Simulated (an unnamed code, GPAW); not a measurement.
# Accuracy in the optics of VAgS3 (model structure), part 2 of 2

Aim: to see which settings the spectrum of VAgS3 (model structure) depends on. The cell was made here by substitution or stacking, whether or not such a phase is known. It was built so: All Nb replaced by V and O replaced by S in the Pm-3m structure of NbAgO3. The cell is first relaxed with the unnamed code.

GPAW 26.7.0; DFT, RPBE, plane-wave PAW (GPAW data sets), scalar-relativistic, RPA, optical limit.

So far. Step 3 (Ground state): There are states at the Fermi level within the smearing, so the occupations stay smeared and the carriers get a Drude term.

### 6. Tetrahedron sum (continued)

The Im ε has structure finer than the step of the table below, so its rows give means over 0.5 eV, whole bins alone (the curve runs from 0.619 to 19.9 eV). Peaks (eV: height): base run 2.82: 5.58, 3.89: 5.25, 4.93: 5.65, 8.21: 4.48; tetrahedron sum 4.11: 5.15, 8.15: 4.00.

The runs together. Im ε against photon energy; means over each step:

| photon energy (eV) | base run | tetrahedron sum |
| --- | --- | --- |
| 1.0 | 34.3 | 37.0 |
| 1.5 | 15.3 | 17.8 |
| 2.0 | 7.48 | 8.01 |
| 2.5 | 4.84 | 5.60 |
| 3.0 | 5.01 | 5.20 |
| 3.5 | 4.61 | 4.42 |
| 4.0 | 4.79 | 4.92 |
| 4.5 | 4.14 | 4.60 |
| 5.0 | 5.45 | 4.81 |
| 5.5 | 4.17 | 4.15 |
| 6.0 | 3.38 | 3.57 |
| 6.5 | 3.39 | 3.38 |
| 7.0 | 3.10 | 3.35 |
| 7.5 | 3.36 | 3.26 |
| 8.0 | 3.87 | 3.81 |
| 8.5 | 3.22 | 3.24 |
| 9.0 | 2.80 | 2.83 |
| 9.5 | 2.54 | 2.65 |
| 10.0 | 2.32 | 2.36 |
| 10.5 | 2.03 | 2.00 |
| 11.0 | 1.41 | 1.57 |
| 11.5 | 1.57 | 1.58 |
| 12.0 | 1.68 | 1.61 |
| 12.5 | 1.46 | 1.47 |
| 13.0 | 1.45 | 1.46 |
| 13.5 | 1.31 | 1.28 |
| 14.0 | 1.27 | 1.30 |
| 14.5 | 1.15 | 1.19 |
| 15.0 | 1.11 | 1.09 |
| 15.5 | 1.07 | 1.07 |
| 16.0 | 1.02 | 1.00 |
| 16.5 | 0.998 | 0.994 |
| 17.0 | 0.839 | 0.885 |
| 17.5 | 0.956 | 0.942 |
| 18.0 | 0.984 | 0.978 |
| 18.5 | 0.759 | 0.761 |
| 19.0 | 0.735 | 0.703 |
| 19.5 | 0.606 | 0.626 |

### 7. Coarser mesh, 4×4×4

The spectrum is a sum over the zone, so the mesh is the first thing to converge.

This step: DFT, RPBE, plane-wave PAW (GPAW data sets), scalar-relativistic, bands at fixed density (GPAW 26.7.0).

nscf.py reads:

```python
from ase.dft.bandgap import bandgap
from gpaw import GPAW, FermiDirac

calc = GPAW('gs.gpw').fixed_density(kpts={'size': (4, 4, 4), 'gamma': True}, nbands=64, convergence={'bands': 58},
                                    occupations=FermiDirac(0.05), txt='nscf.txt')
print('gap (eV)', bandgap(calc, output=None)[0])
print('direct gap (eV)', bandgap(calc, direct=True, output=None)[0])
print('top band over the Fermi level (eV)', min(calc.get_eigenvalues(kpt=k)[57] for k in range(len(calc.get_ibz_k_points()))) - calc.get_fermi_level())
calc.write('full.gpw', mode='all')
```

Started as:

```console
> OMP_NUM_THREADS=1 python nscf.py
```

Numbers of over 12 decimals in the logs are rounded to 6 here.

What it wrote:

```text
Diagonalizing LCAO Hamiltonian
Converting LCAO to pw mode
convergence criteria:
- Maximum integral of absolute [eigenst]ate change: 4e-08 eV^2 / valence electron
maximum number of iterations: 150

SCF iterations
|iter     |      energy | eigst |  dens |  magmom |
|iter:   1||             | +2.95 |       |  -0.1516|
|iter:   2||             | +1.85 |       |  -0.1516|
|iter:   3||             | +0.83 |       |  -0.1516|
[...]
|iter:  10||             | -5.93 |       |  -0.1516|
|iter:  11||             | -6.74 |       |  -0.1516|
|iter:  12||             | -7.45c|       |  -0.1516|
SCF steps: 12
  __  _  _
 | _ |_)|_||  |
 |__||  | ||/\| - 26.7.0

Versions:
  Python: 3.12.14
  ASE:    3.29.0
  Numpy:  2.5.5
  Scipy:  1.18.1
  Libxc:  7.0.0

Input parameters:
  mode=PW(ecut=450.000000),
  convergence={'bands': 58},
  gpts=array([24, 24, 24]),
  kpts=MonkhorstPack(size=(4, 4, 4), gamma=True),
  maxiter=150,
  nbands=64,
  occupations=Occupations(name='fermi-dirac', width=0.05, fixmagmom=False),
  parallel={},
  xc=XC(name='RPBE')

--- standard output ---
gap (eV) 0.0
direct gap (eV) 0.0
top band over the Fermi level (eV) 20.311985
```

### 8. Dielectric function on the coarser mesh, 4×4×4

This step: DFT, RPBE, plane-wave PAW (GPAW data sets), scalar-relativistic, RPA, optical limit (GPAW 26.7.0).

df.py reads:

```python
from gpaw.response.df import DielectricFunction

df = DielectricFunction('full.gpw', frequencies={'type': 'nonlinear', 'domega0': 0.03, 'omega2': 8},
                        ecut=80,
                        eta=0.1,
                        nbands=58,
                        rate=0.2,
                        txt='df.txt')
for direction in ['x']:
    df.get_dielectric_function(xc='RPA', direction=direction, filename=f'df_{direction}.csv')
```

Started as:

```console
> OMP_NUM_THREADS=1 python df.py
```

What it wrote:

```text
Using integrator: PointIntegrator
NonLinearFrequencyDescriptor(from 0.000 to 88.070 eV, 529 points)
Nonperiodic BCs:  [False False False]
Using integrator: PointIntegrator
NonLinearFrequencyDescriptor(from 0.000 to 88.070 eV, 529 points)
Nonperiodic BCs:  [False False False]
Using integrator: PointIntegrator

Calculating chi0 body with:
    Ground state adapter containing:
    Number of spins: 2
    Number of kpoints: 64
    Number of irreducible kpoints: 10
    Number of completely occupied states: 21
    Number of partially occupied states: 30

[...]
Integral kind: spectral function wings

Calculating drude chi0 with:
    Number of frequency points:529
    Plasma frequency decay rate: 0.2 eV

    Ground state adapter containing:
    Number of spins: 2
    Number of kpoints: 64
    Number of irreducible kpoints: 10
    Number of completely occupied states: 21
    Number of partially occupied states: 30

Symmetries of q_c:
    Direct symmetries (Uq -> q): 48
    Indirect symmetries (TUq -> q): 0
In total 48 allowed symmetries.

10 groups of equivalent kpoints. 84.375% reduction.

Integral kind: intraband
Plasma frequency:
[[0.68+0.j 0.  +0.j 0.  +0.j]
 [0.  +0.j 0.68+0.j 0.  +0.j]
 [0.  +0.j 0.  +0.j 0.68+0.j]]
```

The sum runs over mesh points 0.34 Å⁻¹ apart with no interpolation, so peaks are partly noise of the mesh, and the Drude plasma energy, a sum over the Fermi surface, isn't converged.

The Im ε has structure finer than the step of the table below, so its rows give means over 0.5 eV, whole bins alone (the curve runs from 0.619 to 19.9 eV). Peaks (eV: height): base run 2.82: 5.58, 3.89: 5.25, 4.93: 5.65, 8.21: 4.48; dielectric function on the coarser mesh, 4×4×4 0.68: 77.3.

The runs together. Im ε against photon energy; means over each step:

| photon energy (eV) | base run | dielectric function on the coarser mesh, 4×4×4 |
| --- | --- | --- |
| 1.0 | 34.3 | 40.5 |
| 1.5 | 15.3 | 17.1 |
| 2.0 | 7.48 | 5.46 |
| 2.5 | 4.84 | 7.34 |
| 3.0 | 5.01 | 6.44 |
| 3.5 | 4.61 | 4.97 |
| 4.0 | 4.79 | 5.96 |
| 4.5 | 4.14 | 4.15 |
| 5.0 | 5.45 | 5.64 |
| 5.5 | 4.17 | 3.35 |
| 6.0 | 3.38 | 2.41 |
| 6.5 | 3.39 | 3.21 |
| 7.0 | 3.10 | 3.86 |
| 7.5 | 3.36 | 3.41 |
| 8.0 | 3.87 | 3.59 |
| 8.5 | 3.22 | 2.73 |
| 9.0 | 2.80 | 2.61 |
| 9.5 | 2.54 | 3.60 |
| 10.0 | 2.32 | 2.11 |
| 10.5 | 2.03 | 1.65 |
| 11.0 | 1.41 | 1.49 |
| 11.5 | 1.57 | 1.66 |
| 12.0 | 1.68 | 1.66 |
| 12.5 | 1.46 | 1.53 |
| 13.0 | 1.45 | 1.51 |
| 13.5 | 1.31 | 1.31 |
| 14.0 | 1.27 | 1.20 |
| 14.5 | 1.15 | 1.14 |
| 15.0 | 1.11 | 1.08 |
| 15.5 | 1.07 | 1.00 |
| 16.0 | 1.02 | 1.14 |
| 16.5 | 0.998 | 1.01 |
| 17.0 | 0.839 | 0.890 |
| 17.5 | 0.956 | 0.971 |
| 18.0 | 0.984 | 0.832 |
| 18.5 | 0.759 | 0.723 |
| 19.0 | 0.735 | 0.752 |
| 19.5 | 0.606 | 0.633 |

### 9. Results

The carriers' damping of 0.2 eV is typed, not computed; it shapes the response at the lowest energies. The magnetic state comes from one start and need not be the lowest. In this version of GPAW the matrix elements of the optical limit are incomplete, which can lower ε − 1 by up to a tenth where first-row anions or d states rule, and shift it by more in d metals. GPAW's carrier term has the form −ωp²/(ω + i·rate)², which damps like twice the rate and fails at low energy, so the curves leave the lowest energies out. In the base run the sum runs over mesh points 0.17 Å⁻¹ apart with no interpolation, so peaks are partly noise of the mesh, and the Drude plasma energy, a sum over the Fermi surface, isn't converged.

[Machine, clock and banner lines and Python warnings are left out of the logs.]

[Logs are printed without paths, hosts, clocks, repeated set-up lines and the standing remarks that a program may print on its own settings, such as how far it seeks lower states.]

[Hosts, paths, dates, database ids (printed as entryN), source tags and the programs' standing remarks are cut or masked in the printed files.]
